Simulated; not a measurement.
# Effective band structure of Li3Sb with a Sb vacancy, part 2 of 3

How much of the parent's band structure survives the defect in Li3Sb with a Sb vacancy? Spin–orbit coupling is left out of the bands throughout.

DFT, LDA, plane-wave PAW, default files, scalar-relativistic.

So far, gap on the path (eV): step 2 (the host crystal) 0.724.

## 4. Effective bands

The supercell folds the bands of 4 small cells together. Projecting each state on the small cell's wave vectors undoes that and gives the initial-state part of what angle-resolved photoemission maps, without matrix elements.

input.yaml reads:

```yaml
crystal:
  lattice:
    - [6.573, 0.0, 0.0]
    - [0.0, 6.573, 0.0]
    - [0.0, 0.0, 6.573]
  atoms:
    - { symbol: Sb, position: [0.5, 0.5, 0.0] }
    - { symbol: Sb, position: [0.5, 0.0, 0.5] }
    - { symbol: Sb, position: [0.0, 0.5, 0.5] }
    - { symbol: Li, position: [0.5, 0.5, 0.5] }
    - { symbol: Li, position: [0.0, 0.0, 0.5] }
    - { symbol: Li, position: [0.0, 0.5, 0.0] }
    - { symbol: Li, position: [0.5, 0.0, 0.0] }
    - { symbol: Li, position: [0.7433974852, 0.7433974852, 0.7433974852] }
    - { symbol: Li, position: [0.2566025148, 0.2566025148, 0.7433974852] }
    - { symbol: Li, position: [0.2566025148, 0.7433974852, 0.2566025148] }
    - { symbol: Li, position: [0.7433974852, 0.2566025148, 0.2566025148] }
    - { symbol: Li, position: [0.2566025148, 0.2566025148, 0.2566025148] }
    - { symbol: Li, position: [0.7433974852, 0.7433974852, 0.2566025148] }
    - { symbol: Li, position: [0.7433974852, 0.2566025148, 0.7433974852] }
    - { symbol: Li, position: [0.2566025148, 0.7433974852, 0.7433974852] }
kpoints:
  mp_grid: { grid: [4, 4, 4] }
scf:
  occupations: { method: fermi_dirac, width: 0.05 }
  n_extra_bands: 17
hamiltonian:
  xc: lda
  pseudopotentials: { kind: paw }
output:
  forces: true
  stress: true
  dos:
    projected: true
    de: 0.05
    e_range: [-30, 12]
    method: { smearing: { sigma: 0.1, scheme: gaussian } }
  eigenstates:
    kpoints:
      - [0.0, 0.0, 0.0]
      - [0.0, 0.1, 0.0]
      - [0.0, 0.2, 0.0]
      - [0.0, 0.3, 0.0]
      - [0.0, 0.4, 0.0]
      - [0.0, 0.5, 0.0]
      # [... 32 more points ...]
      - [0.25, 0.0, 0.0]
      - [0.125, 0.0, 0.0]
    e_range: [-9.0, 4.0]
    unfold: { supercell_matrix: [[-1, 1, 1], [1, -1, 1], [1, 1, -1]] }
```

Started as:

```console
> dft run input.yaml --threads 2 --pin off --max-ram 6144MiB --backend cpu --events-out ev --progress --plain --runs-dir out
```

Numbers of over 12 decimals in the logs are rounded to 6 here.

Output:

```text
[...]
Crystal: 15 atoms, lattice volume = 283.982 Å³
Basis set: ecut = 420 eV, 5497 PW (Γ)
Bands: 58, of which v1, the nominal top of the filled ones, is band 41 counted from 1 (40 counted from 0)
Symmetry: 48 space group operations
[...]
k-points: 10 of 64
[...]
SCF iter   1: F=—  HF=-21434.575849 eV  |F-HF|=—  |Δ(HF+E_count)|=         —  Δρ=7.02e-3  dr2=3.59e-1  ethr=1.77e-3  ⟨swp⟩=11.5  Hψ=3204  notcnv=0  defer=13
[...]
SCF iter   8: F=-21434.428686 eV  HF=-21434.428686 eV  |F-HF|=8.72e-9  |Δ(HF+E_count)|=   1.82e-7  Δρ=4.41e-6  dr2=9.34e-8  ethr=1.23e-10  ⟨swp⟩=11.4  Hψ=3076  notcnv=0
SCF 1 converged in 8 iterations: F = -21434.428686 eV  dr2 = 9.34e-8
[...]
NSCF: frozen V_eff on 40 k-points
SCF converged after 8 iterations
Free energy (F): -21434.428686 eV
[...]
Internal energy: -21434.389757 eV  (E = F + TS)
E sigma→0 (E₀):  -21434.409222 eV
Entropy (-TS):   -0.038928 eV (-2.595 meV/atom)
Fermi energy:    5.005759 eV
[...]
--- Forces (eV/Å), atoms counted from 1 ---
  atom   1  Sb     0.00000000    -0.00000000    -0.00000000
  atom   2  Sb     0.00000000    -0.00000000     0.00000000
  atom   3  Sb     0.00000000    -0.00000000    -0.00000000
  atom   4  Li     0.00000000     0.00000000    -0.00000000
  atom   5  Li     0.00000000     0.00000000     0.00000000
  atom   6  Li     0.00000000     0.00000000     0.00000000
  atom   7  Li    -0.00000000    -0.00000000     0.00000000
  atom   8  Li     0.03616255     0.03616255     0.03616255
  atom   9  Li    -0.03616255    -0.03616255     0.03616255
  atom  10  Li    -0.03616255     0.03616255    -0.03616255
  atom  11  Li     0.03616255    -0.03616255    -0.03616255
  atom  12  Li    -0.03616255    -0.03616255    -0.03616255
  atom  13  Li     0.03616255     0.03616255    -0.03616255
  atom  14  Li     0.03616255    -0.03616255     0.03616255
  atom  15  Li    -0.03616255     0.03616255     0.03616255
  max |Σ_I F_I| component: 4.16e-17 eV/Å
--- Stress (GPa, compression-positive) ---
       -2.197047      -0.000000       0.000000
       -0.000000      -2.197047       0.000000
        0.000000       0.000000      -2.197047
  P = ⅓ Tr σ = -2.1970 GPa (-21.970 kbar)
--- Band table (eV; the first three rows and the last of 10) ---
  k-point 0: bands = [... 37 lower, 2.6983, 2.6983, 2.8406, 5.0014, 5.0014, 5.0735, 6.5554, 6.5554, ... 13 higher]
  k-point 1: bands = [... 37 lower, 2.5459, 2.5459, 3.3322, 5.0195, 5.6225, 5.8101, 5.8101, 5.8883, ... 13 higher]
  k-point 2: bands = [... 37 lower, 2.4260, 2.4260, 4.3177, 4.4466, 5.4294, 5.4294, 5.7505, 6.8053, ... 13 higher]
  k-point 9: bands = [... 37 lower, 3.1857, 3.1857, 3.1857, 6.0155, 6.0155, 6.0155, 6.0839, 6.0839, ... 13 higher]
```

Run time: 24 s. Hardware: 2 threads of Arm Neoverse V1, shared host; peak memory 0.71 GiB; 48 s of CPU time.

Numbers from this step:

```yaml
pressure: -2.197 GPa
zero_of_energy: Fermi level
share_of_occupied_states_in_no_projected_shell: 0.0214 of the occupied states in the window
dos_at_the_fermi_level: 4.997 states/eV/cell
```

A(k,E), total over k along the path and E. Zero: Fermi level.

Ten even steps from '_' (0.00 eV⁻¹) to '@' (3.57 eV⁻¹), each cell a mean:
```
::==::::..________::--::----::--==::**--::______::....::..__
==++--::........::..__..--====**++==++++::..____..__..::....
----==::..........________--++++----==**--..::--..::::..::..
@@==----::..::--..________::::::++@@--..==++++====--::..__::
--++::__........____..::::::::..----==----******::____......
__::====--..____::----....::::==::__::----......::__....::__
::........::----::..........::....::....__________..____..--
______..____________________________________________..______
________..____________........______________________________
__________..____________________________..::--::____________
++==::....::----::....::......::==++==------::--::______..--
__::----::....__....______..::--....::__________::::____....
____..::::----====::..::====::..______..________..::==++====
______..::--::::--++**==..______________::..____..--++==--::
____________::::....__..::..______________::::::::..____..::
____________________________________________....____________
____________________________________________________________
____________________________________________________________
____________________________________________________________
____________________________________________________________
____________________________________________________________
____________________________________________________________
```
Columns: k along the path (Å⁻¹) from 0 to 4.29 (not evenly spaced); rows upwards: E (eV) from -8.7 to 3.7.

Peaks of A(k,E) at the labelled points: for each region the eleven nearest the zero at most, each over 6 % of that point's highest, less those above the energy where the solved bands run out; weight and spread sum the levels within three half widths or 0.3 eV, so near peaks share levels. Peaks of the spectral function, the first 40 of 49 rows:

```
point  weight on  E (eV)  A (1/eV)  weight near the peak  rms spread of levels (eV)
    Γ      total    -2.3     4.251                 1.484                      0.051
    Γ      total    0.06     1.575                 0.483                      0.012
    Γ      total    1.56     5.443                 3.209                      0.135
    Γ      total    1.82     6.135                 3.209                      0.135
    Γ      total    2.64     4.101                 1.233                          0
    X      total   -4.24      3.19                 0.994                          0
    X      total    -3.3     3.234                     1                          0
    X      total    -2.3     2.177                 0.839                      0.066
    X      total       0     2.513                 0.839                      0.029
    X      total    1.56     1.794                  0.93                      0.135
    X      total    1.82     1.589                  0.93                      0.135
    X      total    2.64     1.916                 0.589                          0
    U      total      -4     3.239                 1.577                       0.09
    U      total   -3.84     3.298                 1.796                      0.118
    U      total   -3.02     0.578                 0.165                      0.056
    U      total   -2.66     0.372                 0.064                          0
    U      total   -2.28     1.524                 0.465                          0
    U      total   -1.34     0.795                 0.237                          0
    U      total    0.02     0.655                 0.179                          0
    U      total    0.76     2.423                 0.843                      0.065
    U      total    1.62     0.572                 0.161                          0
    U      total     2.6      0.36                 0.107                      0.057
    U      total    3.48     3.005                 0.977                      0.025
    K      total      -4     3.239                 1.577                       0.09
    K      total   -3.84     3.298                 1.796                      0.118
    K      total   -3.02     0.578                 0.165                      0.056
    K      total   -2.66     0.372                 0.064                          0
    K      total   -2.28     1.524                 0.465                          0
    K      total   -1.34     0.795                 0.237                          0
    K      total    0.02     0.655                 0.179                          0
    K      total    0.76     2.423                 0.843                      0.065
    K      total    1.62     0.572                 0.161                          0
    K      total     2.6      0.36                 0.107                      0.057
    K      total    3.48     3.005                 0.977                      0.025
    L      total      -5     0.863                  0.25                          0
    L      total   -4.38     2.417                  0.75                          0
    L      total   -1.96     3.068                   1.5                      0.082
    L      total   -1.84     3.085                   1.5                      0.082
    L      total    1.04       4.4                   1.5                      0.034
    L      total    1.58     2.728                  0.75                          0
```

The DOS has structure finer than the step of the table below, so its rows give means over 2 eV, whole bins alone (the curve runs from -30.0 to 4.12 eV). Peaks (eV: height): total -29.1: 153; Sb 5p -4.2: 7.34, -3.4: 9.37, -2.5: 11.4; Li 2s -4.2: 4.01, 0.8: 4.65, 1.8: 3.79, 2.6: 5.30; Sb 5s -9.9: 10.9; Li 2p* 1.6: 5.59, 2.3: 5.37, 2.6: 5.87, 3.6: 6.94.

* holds the states left over by the projection beside any projected weight of its own. DOS against E, zero at the Fermi level; means over each step; values in states/eV/cell:

```
E (eV)    total    Sb 5p    Li 2s   Sb 5s  Li 2p*    Sb 4d
   -28     4.03   2.4e-5  0.00130       0       0     4.03
   -26        0        0        0       0       0        0
   -24        0        0        0       0       0        0
   -22        0        0        0       0       0        0
   -20        0        0        0       0       0        0
   -18        0        0        0       0       0        0
   -16        0        0        0       0       0        0
   -14        0        0        0       0       0        0
   -12        0        0        0       0       0        0
   -10     3.00  0.00146    0.644    2.34  0.0147        0
    -8        0        0        0       0       0        0
    -6  0.00838  0.00455  0.00379       0  4.1e-5        0
    -4     5.80     4.02     1.50   0.115   0.153   7.0e-4
    -2     3.99     2.88    0.755  0.0425   0.310   6.9e-4
     0     3.94    0.378     2.12   0.189    1.25  0.00115
     2     6.56    0.409     2.30   0.205    3.64  0.00111
```

Simulated valence spectra by photon energy, shown to 13 eV, since a deeper line would dwarf them at some energies; the 100 % can be that line's tail at the edge; this run's widths, added to any smearing of the DOS itself: Gaussian 0.15 eV, Lorentzian 0.1 eV. Intensity against binding energy, zero at the Fermi level; values in % of the maximum within 13 eV:

```
binding energy (eV)  21.2 eV  100 eV  150 eV  1486.7 eV  9251.7 eV
                 -1    0.279   0.241   0.179      0.195     0.0975
                  0     8.54    8.15    5.91       2.86       2.03
                  1     8.71    6.11    4.77       3.61       1.98
                  2     28.9    15.4    15.0       19.3       10.7
                  3     43.0    23.9    23.1       28.9       16.3
                  4     79.0    46.5    42.5       47.5       26.6
                  5     4.18    2.65    2.31       2.47       1.37
                  6    0.548   0.455   0.371      0.454      0.250
                  7    0.267   0.340   0.266      0.335      0.200
                  8    0.185   0.433   0.356      0.422      0.308
                  9    0.257    1.37    1.29       1.36       1.25
                 10     13.4    80.7    79.5       77.5       77.4
                 11    0.212    1.04   0.928      0.979      0.864
                 12        -   0.384   0.275      0.359      0.236
```

Maxima picked by a test of local sharpness, so broad peaks and shoulders can be missing; peaks within 0.45 eV of a curve's cut are left out. Valence peaks, by row:

```
photon energy (eV)  binding energy (eV)  height (% of the maximum within 13 eV)  main shell  its share (%)
              21.2                 9.95                                   13.95       Li 2s          84.24
              21.2                 4.15                                    87.3       Sb 5p          80.24
              21.2                 3.35                                   96.92       Sb 5p          91.09
              21.2                 2.45                                     100       Sb 5p          94.95
              21.2                 1.35                                    19.6       Li 2s          56.52
              21.2                  0.9                                    9.24       Sb 5p          55.88
              21.2                 0.05                                   10.71       Li 2s          75.29
               100                29.05                                    7429       Sb 4d            100
               100                 9.85                                     100       Sb 5s           90.4
               100                 4.15                                   52.46       Sb 5p          66.94
               100                 3.35                                   53.91       Sb 5p          82.12
               100                 2.45                                   53.05       Sb 5p          89.74
               100                 1.35                                   15.08       Li 2s          67.46
               100                  0.9                                   6.365       Li 2s          53.93
               100                 0.05                                   10.23       Li 2s          72.35
               150                29.05                                    2029       Sb 4d            100
               150                 9.85                                     100       Sb 5s             94
               150                 4.15                                    47.2       Sb 5p          75.76
               150                 3.35                                   51.82       Sb 5p          86.99
               150                 2.45                                   52.27       Sb 5p          92.74
               150                 1.35                                   11.19       Li 2s          57.13
               150                  0.9                                   5.029       Sb 5p          52.43
               150                 0.05                                   7.428       Li 2s          62.66
              1487                29.05                                    6513       Sb 4d            100
              1487                 9.85                                     100       Sb 5s          99.45
              1487                 4.15                                    51.2       Sb 5p          95.54
              1487                 3.35                                   64.07       Sb 5p          96.22
              1487                 2.45                                   67.74       Sb 5p          97.88
              1487                 1.35                                   6.761       Sb 5p          83.71
              9252                29.05                                   710.3       Sb 4d            100
              9252                 9.85                                     100       Sb 5s           99.9
              9252                 4.15                                   28.67       Sb 5p          94.13
              9252                 3.35                                   36.09       Sb 5p          94.25
              9252                 2.45                                    37.8       Sb 5p          96.77
```

Sums over each group's atoms; left-over states aren't shared out by site. Site centres, by row:

```
group  element  shell  occupied states  centre of occupied part (eV)  centre up to the window's top (eV)
  Sb1       Sb     5s            5.066                        -9.368                                -7.9
  Sb1       Sb     5p            13.99                        -3.162                              -2.458
  Sb1       Sb     4d            29.99                        -29.06                              -29.05
  Li4       Li     2s           0.6566                        -3.735                             -0.6033
  Li5       Li     2s            1.701                        -3.425                             -0.3019
  Li8       Li     2s            4.365                        -4.541                             -0.5545
```

Window up to 4.1 eV. Shell moments, by row:

```
element  shell  occupied states an atom  centre of occupied part (eV)  rms width of occupied part (eV)  centre up to the window's top (eV)  rms width up to the window's top (eV)
     Sb     5s                    1.689                        -9.368                            1.945                                -7.9                                   4.13
     Sb     5p                    4.665                        -3.162                           0.8577                              -2.458                                  2.023
     Sb     4d                    9.997                        -29.06                           0.2968                              -29.05                                 0.5045
     Li     2s                   0.5602                         -4.18                            3.306                             -0.4908                                  3.727
     Li    2p*                   0.1015                        -2.311                            1.673                               2.035                                   1.68
```

The spectra weight each projected shell by its atomic cross section (Dirac–Hartree–Slater) and angular factor, for unpolarised light with the analyser at 45° from the beam. Broadening, on top of any smearing of the DOS itself: a Gaussian of 0.15 eV and a Lorentzian of 0.1 eV plus 0 times the binding energy (full widths), Fermi edge at 300 K. Curves are cut 10 eV under the photon energy, above any shell that the free atom's threshold puts out of reach, or at the lower edge of the window: 11.2 eV at 21.2 eV, 30 eV at 100 eV, 30 eV at 150 eV, 30 eV at 1486.7 eV and 30 eV at 9251.7 eV. A star in tables and legends marks shells that hold the states left over by the projection (2.1 % of the filled ones), a stand-in for orbitals that the files don't project on. Dipole terms alone, which is rough above 3 keV; no background, satellites or final-state effects.

Share of each shell in the spectrum's area (%), by photon energy:

```
shell  21.2 eV  100 eV  150 eV  1486.7 eV  9251.7 eV
Sb 5s      0.7     2.0     6.5        2.4       16.1
Sb 5p     80.4     3.1     9.9        4.8       17.4
Sb 4d      0.0    93.7    81.1       92.7       66.5
Li 2s     18.4     1.3     2.6        0.0        0.0
```

States with weight above 0.08 nearest the zero at Γ of the zone, within the window kept, -5.0 to 3.7 eV (levels that the program groups as degenerate share a row):

```
E (eV)  weight, total
 -2.31           1.26
 -2.17           0.23
  0.07           0.47
  1.55           1.49
  1.82           1.72
  2.64           1.23
```

States with weight above 0.08 nearest the zero at X of the zone, within the window kept, -5.0 to 3.7 eV (levels that the program groups as degenerate share a row):

```
E (eV)  weight, total
 -4.23           0.99
 -3.29           1.00
 -2.31           0.58
 -2.17           0.26
  0.00           0.66
  0.07           0.18
  1.55           0.50
  1.82           0.43
  2.64           0.59
```

States with weight above 0.08 nearest the zero at U of the zone, within the window kept, -5.0 to 3.7 eV (levels that the program groups as degenerate share a row):

```
E (eV)  weight, total
 -3.02           0.13
 -2.27           0.47
 -1.35           0.24
  0.03           0.18
  0.43           0.13
  0.77           0.71
  1.62           0.16
  2.59           0.09
  3.40           0.09
  3.49           0.89
```

States with weight above 0.08 nearest the zero at K of the zone, within the window kept, -5.0 to 3.7 eV (levels that the program groups as degenerate share a row):

```
E (eV)  weight, total
 -3.02           0.13
 -2.27           0.47
 -1.35           0.24
  0.03           0.18
  0.43           0.13
  0.77           0.71
  1.62           0.16
  2.59           0.09
  3.40           0.09
  3.49           0.89
```

The largest force component on a free atom is 0.036 eV/Å, a little over the usual target of 0.03 eV/Å. At the Fermi level the DOS is 5.00 states/eV a cell.

(Continued in part 3 of 3.)

[Logs are printed without paths, hosts, clocks, repeated set-up lines and the standing remarks that a program may print on its own settings, such as how far it seeks lower states.]

[Hosts, paths, dates, database ids (printed as entryN), source tags and the programs' standing remarks are cut or masked in the printed files.]

[Maps of the electrostatic potential energy from the program leave out the sawtooth potential of an applied field or a dipole correction, so their vacuum need not be flat; work functions include it.]
